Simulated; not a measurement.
# Optical response of a layer of NiH2S2 (model structure)

A sheet has no bulk dielectric constant, so the results for NiH2S2 (model structure) are given per area. The cell was made here by substitution or stacking, whether or not such a phase is known.

Method: DFT, PBE, plane-wave PAW, default files, scalar-relativistic, independent-particle optical response without local fields.

## 1. The starting structure

The cell holds 5 atoms: 1 Ni, 2 S and 2 H. Its edges and angles: a = 3.817 Å, b = 3.817 Å, c = 34.004 Å, α = 90.0°, β = 90.0°, γ = 120.0°. All O replaced by S in a single layer of NiH2O2. Vacuum lies along c. The height across the vacuum is the one that the program set for its solve, not the one typed.

## 2. Relaxation

Spectra hang on bond lengths, so the cell is first brought to its minimum.

This step: DFT, PBE, plane-wave PAW, default files, scalar-relativistic, relaxation.

Input file input.yaml:

```yaml
crystal:
  lattice:
    - [3.81705585, 0.0, 0.0]
    - [-1.90852792, 3.30566733, 0.0]
    - [0.0, 0.0, 20.1794844]
  atoms:
    - { symbol: Ni, position: [0.33333333, 0.66666667, 0.5], spin: 1.0 }
    - { symbol: S, position: [0.0, 0.0, 0.55999102] }
    - { symbol: S, position: [0.66666667, 0.33333333, 0.44000898] }
    - { symbol: H, position: [0.0, 0.0, 0.62641862] }
    - { symbol: H, position: [0.66666667, 0.33333333, 0.37358138] }
  periodic: [true, true, false]
magnetization:
  spin_polarized: true
kpoints:
  mp_grid: { grid: [8, 8, 1] }
scf:
  occupations: { method: fermi_dirac, width: 0.05 }
hamiltonian:
  xc: pbe
  pseudopotentials: { kind: paw }
output:
  forces: true
  stress: true
relax:
  f_tol: 0.02
  max_steps: 50
  cell: {}
```

Launch:

```
$ dft run input.yaml --threads 4 --pin off --max-ram 8192MiB --backend cpu --events-out ev --progress --plain --runs-dir out
```

Numbers of over 12 decimals in the logs are rounded to 6 here.

The log of the run:

```text
Warning: crystal.periodic: the lattice vector that does not repeat stood 0.000° off the slab's normal, 20.179 Å along it as the deck builds it. The run solves the slab on a vector along the normal, 34.004 Å long, with every atom where it was (on the deck's vector they left 15.08 Å outside them, and the widest stretch free of ions among them is 1.34 Å). A fractional position that the run reports is one of the run's ce [...]
crystal.periodic: the lattice vector that does not repeat stood 0.000° off the slab's normal, 20.179 Å along it as the deck builds it. The run solves the slab on a vector along the normal, 34.004 Å long, with every atom where it was (on the deck's vector they left 15.08 Å outside them, and the widest stretch free of ions among them is 1.34 Å). A fractional position that the run reports is one of the run's cell, which [...]
Engine: dft, x86_64-unknown-linux-gnu
Pseudopotentials: kind: paw
Pseudopotential: Ni, paw, valence charge 18, recommended cutoff 420 eV (normal), Ni.paw
Pseudopotential: S, paw, valence charge 6, recommended cutoff 420 eV (normal), S.paw
Pseudopotential: H, paw, valence charge 1, recommended cutoff 420 eV (normal), H.paw
Functional definition: PBE
  parameter kappa = 0.804
  parameter beta = 0.066725
  exchange = pbe_x(kappa = kappa, mu = beta*pi^2/3)
  correlation = pbe_c(beta = beta)
Crystal: 5 atoms, lattice volume = 429.063 Å³
Basis set: ecut = 420 eV, 8369 PW (Γ), exchange–correlation on 54×54×480 points (8 copies of the dense FFT grid, shifted against one another)
Bands: 22, of which v1, the nominal top of the filled ones, is band 16 counted from 1 (15 counted from 0)
Symmetry: 12 space group operations
Space group: P-3m1 (ITA 164), of the structure as read, at distance tolerance 7.5e-5 Å
Magnetic group: BNS 164.85 (UNI 1315), of the structure as read, at distance tolerance 7.5e-5 Å
k-points: 10 of 64
Non-local potential: Ni, projectors of the file, l = 0: 3, l = 1: 2, l = 2: 3, l = 3: 1
Non-local potential: S, projectors of the file, l = 0: 2, l = 1: 2, l = 2: 2
Non-local potential: H, projectors of the file, l = 0: 2, l = 1: 1
PAW form: soft (Blöchl's): semilocal exchange-correlation on the pseudo side does not see the compensation charge
PAW one-centre angular grid: Ni, 590 points (default); XC on 64 Gauss nodes
PAW one-centre angular grid: S, 110 points (default); XC on 64 Gauss nodes
PAW one-centre angular grid: H, 110 points (default); XC on 64 Gauss nodes
Initial density: superposition of atomic densities (neutral atoms: chi_scale 0, normalization atom)
Starting moments: Σ|m| = 1 μB on 1 of 5 sites
Initial wavefunctions: pseudopotential atomic-orbital guess
Functional: x = pbe(κ = 0.804, μ = 0.219515), c = pbe(β = 0.066725)
SCF iter   1: F=—  HF=-7674.988643 eV  |F-HF|=—  |Δ(HF+E_count)|=         —  Δρ=1.75e-2 (↑1.75e-2 ↓1.66e-2)  dr2=1.94e0  dr2_m=4.70e-1  M=1.608 μB ∫|m|=1.623 μB  β_m=0.30  ethr=3.10e-3  ⟨swp⟩=11.8  Hψ=3235  notcnv=0
Mixer restart at iter 1: flushing history
preconditioner: auto → LDOS  [metal: Δε(μ)=0.023 eV  Ē_g=9.178 eV  σ=0.050 eV  W_gap=0.11  n_scr=18 (ndim 8)  ℏωp=8.8 eV  f_vac=0.779  D(μ)=4.16/eV (n_scr^D=14)]
spin=Collinear: LDOS preconditioning applied to the charge; magnetization (m = ρ↑ − ρ↓) channel mixes plain (no charge-response kernel on spin).
SCF iter   2: F=—  HF=-7675.396651 eV  |F-HF|=—  |Δ(HF+E_count)|=   4.08e-1  Δρ=1.44e-2 (↑1.25e-2 ↓1.44e-2)  dr2=8.26e-1  dr2_m=4.28e-1  M=1.789 μB ∫|m|=1.808 μB  β_m=0.65  ethr=3.10e-3  ⟨swp⟩=3.1  Hψ=830  notcnv=0  defer=20
SCF iter   3: F=—  HF=-7675.842704 eV  |F-HF|=—  |Δ(HF+E_count)|=   4.46e-1  Δρ=2.25e-3 (↑2.25e-3 ↓1.37e-3)  dr2=4.95e-2  dr2_m=4.60e-3  M=1.994 μB ∫|m|=2.047 μB  β_m=0.66  ethr=2.58e-3  ⟨swp⟩=5.7  Hψ=1229  notcnv=0  defer=20
SCF iter   4: F=—  HF=-7675.848976 eV  |F-HF|=—  |Δ(HF+E_count)|=         —  Δρ=1.49e-3 (↑1.49e-3 ↓1.06e-3)  dr2=1.87e-2  dr2_m=1.09e-3  M=1.993 μB ∫|m|=2.060 μB  β_m=0.66  ethr=1.55e-4  ⟨swp⟩=4.2  Hψ=1153  notcnv=0  defer=21
SCF iter   5: F=—  HF=-7675.850390 eV  |F-HF|=—  |Δ(HF+E_count)|=   1.41e-3  Δρ=7.75e-4 (↑7.31e-4 ↓7.75e-4)  dr2=8.62e-3  dr2_m=3.29e-4  M=1.992 μB ∫|m|=2.064 μB  β_m=0.55  ethr=5.84e-5  ⟨swp⟩=2.5  Hψ=885  notcnv=0  defer=20
SCF iter   6: F=—  HF=-7675.848768 eV  |F-HF|=—  |Δ(HF+E_count)|=   1.62e-3  Δρ=2.89e-4 (↑2.71e-4 ↓2.89e-4)  dr2=4.83e-4  dr2_m=1.33e-4  M=1.993 μB ∫|m|=2.067 μB  β_m=0.76  ethr=2.69e-5  ⟨swp⟩=2.4  Hψ=728  notcnv=0  defer=20
SCF iter   7: F=—  HF=-7675.849278 eV  |F-HF|=—  |Δ(HF+E_count)|=   5.10e-4  Δρ=6.42e-5 (↑6.42e-5 ↓4.12e-5)  dr2=3.21e-5  dr2_m=8.26e-6  M=1.993 μB ∫|m|=2.073 μB  β_m=0.83  ethr=1.51e-6  ⟨swp⟩=3.4  Hψ=939  notcnv=0  defer=20
SCF iter   8: F=—  HF=-7675.849328 eV  |F-HF|=—  |Δ(HF+E_count)|=   5.03e-5  Δρ=2.34e-5 (↑1.16e-5 ↓2.34e-5)  dr2=1.91e-6  dr2_m=9.55e-7  M=1.994 μB ∫|m|=2.074 μB  β_m=0.75  ethr=1.00e-7  ⟨swp⟩=2.5  Hψ=798  notcnv=0  defer=20
SCF iter   9: F=—  HF=-7675.849331 eV  |F-HF|=—  |Δ(HF+E_count)|=   3.23e-6  Δρ=1.07e-5 (↑1.07e-5 ↓8.27e-6)  dr2=8.25e-8  dr2_m=3.34e-7  M=1.994 μB ∫|m|=2.075 μB  β_m=0.88  ethr=5.97e-9  ⟨swp⟩=2.5  Hψ=835  notcnv=0  defer=20
SCF iter  10: F=—  HF=-7675.849332 eV  |F-HF|=—  |Δ(HF+E_count)|=   7.15e-7  Δρ=8.55e-7 (↑6.54e-7 ↓8.55e-7)  dr2=4.57e-9  dr2_m=9.62e-10  M=1.994 μB ∫|m|=2.075 μB  β_m=0.86  ethr=2.58e-10  ⟨swp⟩=3.0  Hψ=935  notcnv=0  defer=20
SCF iter  11: F=-7675.849332 eV  HF=-7675.849332 eV  |F-HF|=5.70e-9  |Δ(HF+E_count)|=   3.82e-8  Δρ=2.76e-7 (↑1.13e-7 ↓2.76e-7)  dr2=3.87e-10  dr2_m=9.67e-11  M=1.994 μB ∫|m|=2.075 μB  ethr=1.43e-11  ⟨swp⟩=2.4  Hψ=1584  notcnv=0
SCF 1 converged in 11 iterations: F = -7675.849332 eV  dr2 = 3.87e-10
  greatest PAW one-centre occupation: 1.002 electrons in one spin orbital (limit 2), on the Ni atom at site 0 (counted from 0), in its partial waves of l = 1
relax step   1: F+E_penalty+E_count = -7675.84933190 eV  Δ(F+E_penalty+E_count) = +0.000e0 eV  max|allowed force component| = 1.244e0 eV/Å  Δτ_max = 0.0000 Å  P = -2.907 N/m  Ω = 429.063 Å³  fix = [c, alpha, beta]  reactions: c -0.000 N/m  (11 SCF iters, dr2 threshold 1.00e-7 eV, accepted)
Crystal: 5 atoms, lattice volume = 427.900 Å³
Initial density: handed on by an earlier stage of this run
Starting moments: Σ|m| = 1 μB on 1 of 5 sites; this step starts from the density that it was given
Initial wavefunctions: those handed on with the density
iter 1 solved again at ethr=5.13e-4 eV; its pass at ethr=3.10e-3 eV (dr2=1.64e-1 eV) is discarded
[...]
relax step   4: F+E_penalty+E_count = -7676.01478103 eV  Δ(F+E_penalty+E_count) = -2.051e-2 eV  max|allowed force component| = 4.006e-2 eV/Å  Δτ_max = 0.0239 Å  P = -0.336 N/m  Ω = 403.000 Å³  energy of the carried Pulay correction = +2.314e-3 eV  fix = [c, alpha, beta]  reactions: c -0.000 N/m  (8 SCF iters, dr2 threshold 5.00e-7 eV, accepted)
[...]
relax step   5: F+E_penalty+E_count = -7676.01628362 eV  Δ(F+E_penalty+E_count) = -1.503e-3 eV  max|allowed force component| = 2.676e-2 eV/Å  Δτ_max = 0.0036 Å  P = -0.011 N/m  Ω = 400.092 Å³  energy of the carried Pulay correction = +2.582e-3 eV  fix = [c, alpha, beta]  reactions: c -0.000 N/m  (9 SCF iters, dr2 threshold 1.24e-7 eV, accepted)
[...]
relax step   6: F+E_penalty+E_count = -7676.01632479 eV  Δ(F+E_penalty+E_count) = -4.117e-5 eV  max|allowed force component| = 3.057e-3 eV/Å  Δτ_max = 0.0024 Å  P = -0.000 N/m  Ω = 400.125 Å³  energy of the carried Pulay correction = +2.579e-3 eV  fix = [c, alpha, beta]  reactions: c -0.000 N/m  (6 SCF iters, dr2 threshold 4.48e-8 eV, accepted)
Basis set: ecut = 420 eV, 7817 PW (Γ), exchange–correlation on 50×50×480 points (8 copies of the dense FFT grid, shifted against one another)
Initial wavefunctions: pseudopotential atomic-orbital guess (no wavefunctions were taken with the density)
iter 1 solved again at ethr=6.66e-7 eV; its pass at ethr=3.10e-3 eV (dr2=2.13e-4 eV) is discarded
SCF iter   1: F=—  HF=-7676.014010 eV  |F-HF|=—  |Δ(HF+E_count)|=         —  Δρ=6.99e-5 (↑2.89e-5 ↓6.99e-5)  dr2=1.94e-5  dr2_m=3.04e-6  M=1.971 μB ∫|m|=2.051 μB  β_m=0.65  ethr=6.66e-7  ⟨swp⟩=4.7  Hψ=4584  notcnv=0
preconditioner: auto → Resta (q_TF=auto, 1.791 Å⁻¹)  ε∞=2.0  [insulator: Δε(μ)=0.236 eV  Ē_g=8.996 eV  σ=0.050 eV  W_gap=0.83  n_scr=18 (ndim 8)  ℏωp=9.1 eV  f_vac=0.800  D(μ)=0.55/eV (n_scr^D=4)  ε∞_Penn≈2.0  vacuum switching on, ρ_ref=5.9e-3 e/Å³]
spin=Collinear: Resta preconditioning applied to the charge; magnetization (m = ρ↑ − ρ↓) channel mixes plain (no charge-response kernel on spin).
SCF iter   2: F=—  HF=-7676.014032 eV  |F-HF|=—  |Δ(HF+E_count)|=   2.23e-5  Δρ=2.68e-5 (↑2.68e-5 ↓1.71e-5)  dr2=4.37e-6  dr2_m=1.60e-7  M=1.971 μB ∫|m|=2.051 μB  β_m=0.48  ethr=6.07e-8  ⟨swp⟩=2.5  Hψ=713  notcnv=0
SCF iter   3: F=—  HF=-7676.014038 eV  |F-HF|=—  |Δ(HF+E_count)|=   5.76e-6  Δρ=1.85e-5 (↑1.85e-5 ↓1.76e-5)  dr2=2.50e-6  dr2_m=6.64e-9  M=1.971 μB ∫|m|=2.051 μB  β_m=0.42  ethr=1.37e-8  ⟨swp⟩=2.6  Hψ=824  notcnv=0
SCF iter   4: F=—  HF=-7676.014037 eV  |F-HF|=—  |Δ(HF+E_count)|=   4.88e-7  Δρ=1.12e-5 (↑3.80e-6 ↓1.12e-5)  dr2=4.90e-7  dr2_m=1.44e-7  M=1.971 μB ∫|m|=2.051 μB  β_m=0.69  ethr=7.81e-9  ⟨swp⟩=2.5  Hψ=706  notcnv=0
SCF iter   5: F=—  HF=-7676.014039 eV  |F-HF|=—  |Δ(HF+E_count)|=   2.33e-6  Δρ=1.11e-5 (↑4.16e-6 ↓1.11e-5)  dr2=3.67e-7  dr2_m=1.96e-7  M=1.971 μB ∫|m|=2.050 μB  β_m=0.85  ethr=1.53e-9  ⟨swp⟩=2.6  Hψ=734  notcnv=0
SCF iter   6: F=—  HF=-7676.014041 eV  |F-HF|=—  |Δ(HF+E_count)|=   1.64e-6  Δρ=2.58e-6 (↑2.58e-6 ↓2.09e-6)  dr2=1.51e-7  dr2_m=3.74e-10  M=1.971 μB ∫|m|=2.050 μB  β_m=0.79  ethr=1.15e-9  ⟨swp⟩=3.1  Hψ=929  notcnv=0
SCF iter   7: F=—  HF=-7676.014041 eV  |F-HF|=—  |Δ(HF+E_count)|=   7.06e-8  Δρ=2.92e-6 (↑5.97e-7 ↓2.92e-6)  dr2=4.69e-8  dr2_m=5.72e-9  M=1.971 μB ∫|m|=2.050 μB  β_m=0.75  ethr=4.70e-10  ⟨swp⟩=2.1  Hψ=701  notcnv=0
SCF iter   8: F=—  HF=-7676.014041 eV  |F-HF|=—  |Δ(HF+E_count)|=   5.07e-8  Δρ=3.70e-7 (↑6.95e-8 ↓3.70e-7)  dr2=6.52e-10  dr2_m=1.17e-10  M=1.971 μB ∫|m|=2.050 μB  β_m=0.84  ethr=1.47e-10  ⟨swp⟩=3.1  Hψ=847  notcnv=0
SCF iter   9: F=—  HF=-7676.014041 eV  |F-HF|=—  |Δ(HF+E_count)|=   1.09e-9  Δρ=2.86e-8 (↑1.62e-8 ↓2.86e-8)  dr2=4.61e-12  dr2_m=3.36e-13  M=1.971 μB ∫|m|=2.050 μB  β_m=0.86  ethr=2.04e-12  ⟨swp⟩=3.0  Hψ=897  notcnv=0
SCF iter  10: F=-7676.014041 eV  HF=-7676.014041 eV  |F-HF|=7.64e-11  |Δ(HF+E_count)|=  9.09e-13  Δρ=4.13e-9 (↑2.80e-9 ↓4.13e-9)  dr2=1.04e-13  dr2_m=2.85e-14  M=1.971 μB ∫|m|=2.050 μB  ethr=1.00e-12  ⟨swp⟩=6.0  Hψ=2332  notcnv=0
SCF 7 converged in 10 iterations: F = -7676.014041 eV  dr2 = 1.04e-13
  greatest PAW one-centre occupation: 1.001 electrons in one spin orbital (limit 2), on the Ni atom at site 0 (counted from 0), in its partial waves of l = 1
relax step   7: F+E_penalty+E_count = -7676.01404108 eV  Δ(F+E_penalty+E_count) = +2.284e-3 eV  max|allowed force component| = 4.183e-3 eV/Å  Δτ_max = 0.0000 Å  P = -0.010 N/m  Ω = 400.125 Å³  fix = [c, alpha, beta]  reactions: c -0.000 N/m  stress off target by 1.00e-2 N/m on what of the cell is left free  SCF on the basis re-selected at this cell (its energy is not comparable with the rows above)  (10 SCF iters)
basis re-selected at this cell: Δ(F+E_penalty+E_count) = +2.284e-3 eV, ΔP = -0.010 N/m vs the last step (what re-selecting the basis moved, of the pressure what is left beyond the Pulay correction that the steps carried, after the strain that the cell walked since its last selection, with what the two solves' SCF thresholds leave and, on support functions, any second-order correction that the steps lacked; it is no measure of the basis error at this ecutwfc). The dense FFT grid was sized anew with the basis: this SCF ran on 25×25×240 points, the steps before it on 27×27×240, so part of this shift can come from that change (see relax.cell in the input reference). [rest of the remark cut]
SCF converged after 10 iterations
Magnetization: 1.9706 μB (16.9853 up, 15.0147 down)
Absolute magnetization: 2.0498 μB (∫|ρ↑−ρ↓|, with the PAW one-centre terms)
Spin contamination: 0.0059 ħ² per cell (⟨S²⟩ above its minimum at these occupations)
Per-site moments (μB) at R_I (Å): [(1.310003, 0.994250), (0.059374, 0.560672), (0.059374, 0.560672), (0.00592951, 0.560672), (0.00592951, 0.560672)]
Free energy (F): -7676.014041 eV
Harris-Foulkes:  -7676.014041 eV  (|F-HF|=7.64e-11)
Internal energy: -7676.007893 eV  (E = F + TS)
E sigma→0 (E₀):  -7676.010967 eV
Entropy (-TS):   -0.006148 eV (-1.230 meV/atom)
Fermi energy:    -3.307387 eV
--- Per-component energies (eV) ---
  E_band       = -825.645869
  E_kinetic    = 519.369961
  E_local      = -62898.499435  (includes V_loc(G=0)·N_el)
  E_nonlocal   = 699.563085
  E_hartree    = 30849.065901
  E_xc         = -294.749604
  E_vxc        = -304.387230  (∫ρ·V_xc dr)
  E_paw        = -2833.705710  (= ΣΔE_a)
  E_vpaw       = -539.822301  (= ΣTr[D̂ρ^β])
  E_aug_tail   = -0.001806  (compensation charges beyond the density's cutoff)
  E_ewald      = 26282.949714
  E_smearing   = -0.006148  (= −TS)
  E_closure    = -0.000000  (closes the sum)
  Σ components = -7676.014041   (vs F -7676.014041, Δ=0.00e0)
--- Forces (eV/Å), atoms counted from 1 ---
  atom   1  Ni     0.00000000     0.00000000     0.00000000
  atom   2  S     -0.00000000    -0.00000000    -0.00418299
  atom   3  S     -0.00000000     0.00000000     0.00418299
  atom   4  H      0.00000000     0.00000000     0.00349764
  atom   5  H     -0.00000000    -0.00000000    -0.00349764
  max |Σ_I F_I| component: 4.55e-18 eV/Å
--- 2D stress c σ (N/m, compression-positive) ---
       -0.010019      -0.000000       0.000000
        0.000000      -0.010019      -0.000000
        0.000000      -0.000000      -0.000000
  P = ½ c Tr σ = -0.0100 N/m
--- Relaxed structure (6 steps of the walk, 6 accepted, 1 SCFs on fresh bases) ---
  F+E_penalty+E_count = -7676.01404108 eV   max|allowed force component| = 4.183e-3 eV/Å   (the final SCF, on the basis selected at the relaxed cell)
  cell:  # Å, volume = 400.1252 Å³
    - [3.686091, -2.7877055333460356e-9, 0]
    - [-1.843045, 3.192248, 0]
    - [0, 0, 34.004250]
  atoms:
    - { symbol: Ni, position: [0.333333, 0.666667, 0.296720] }
    - { symbol: S, position: [-4.037521512441033e-17, -5.181040772689832e-17, 0.329998] }
    - { symbol: S, position: [0.666667, 0.333333, 0.263442] }
    - { symbol: H, position: [-3.992773538664949e-17, -5.1810407726739725e-17, 0.369969] }
    - { symbol: H, position: [0.666667, 0.333333, 0.223471] }
```

The job ended after 32 s (4 threads of AMD EPYC 7R43, shared host; peak memory 0.93 GiB; 93 s of CPU time).

With the open boundary the program solves in a cell lengthened to 34.0 Å along the normal; volumes below are of that cell.

The steps of the relaxation:

```tsv
step	energy less that of the first step (eV)	largest force component (eV/Å)	volume (Å³)
1	0.0000	1.2442	429.06
2	-0.0873	0.2590	427.90
3	-0.1449	0.1118	416.41
4	-0.1654	0.0401	403.00
5	-0.1670	0.0268	400.09
6	-0.1670	0.0031	400.13
7*	-0.1647	0.0042	400.13
```

Relaxation steps marked * repeat the geometry before them on a plane-wave basis chosen anew for their cell, so energy and pressure can jump there.

Forces are held to the 12 operations that the run works with; a distortion that breaks them can't arise in this run.

```tsv
cell as run	before	after	change
a (Å)	3.817	3.686	-3.4 %
b (Å)	3.817	3.686	-3.4 %
```

The atoms that moved most (Å, along periodic axes as changes of fractional coordinates times the final cell, across vacuum about the mean position):

```tsv
atom	dx	dy	dz	length
S3	0.000	0.000	0.079	0.079
S2	0.000	0.000	-0.079	0.079
H4	0.000	0.000	-0.060	0.060
H5	0.000	0.000	0.060	0.060
```

Final coordinates:

```xyz
5
Lattice="3.6861 0.0000 0.0000 -1.8430 3.1922 0.0000 0.0000 0.0000 34.0043" Properties=species:S:1:pos:R:3
Ni    0.0000    2.1282   10.0897
S     0.0000    0.0000   11.2213
S     1.8430    1.0641    8.9582
H     0.0000    0.0000   12.5805
H     1.8430    1.0641    7.5990
```

The relaxation ends with a largest force component of 0.0042 eV/Å.

(Part 1 of 2 ends here.)

[Logs are printed without paths, hosts, clocks, repeated set-up lines and the standing remarks that a program may print on its own settings, such as how far it seeks lower states.]

[Hosts, paths, dates, database ids (printed as entryN), source tags and the programs' standing remarks are cut or masked in the printed files.]
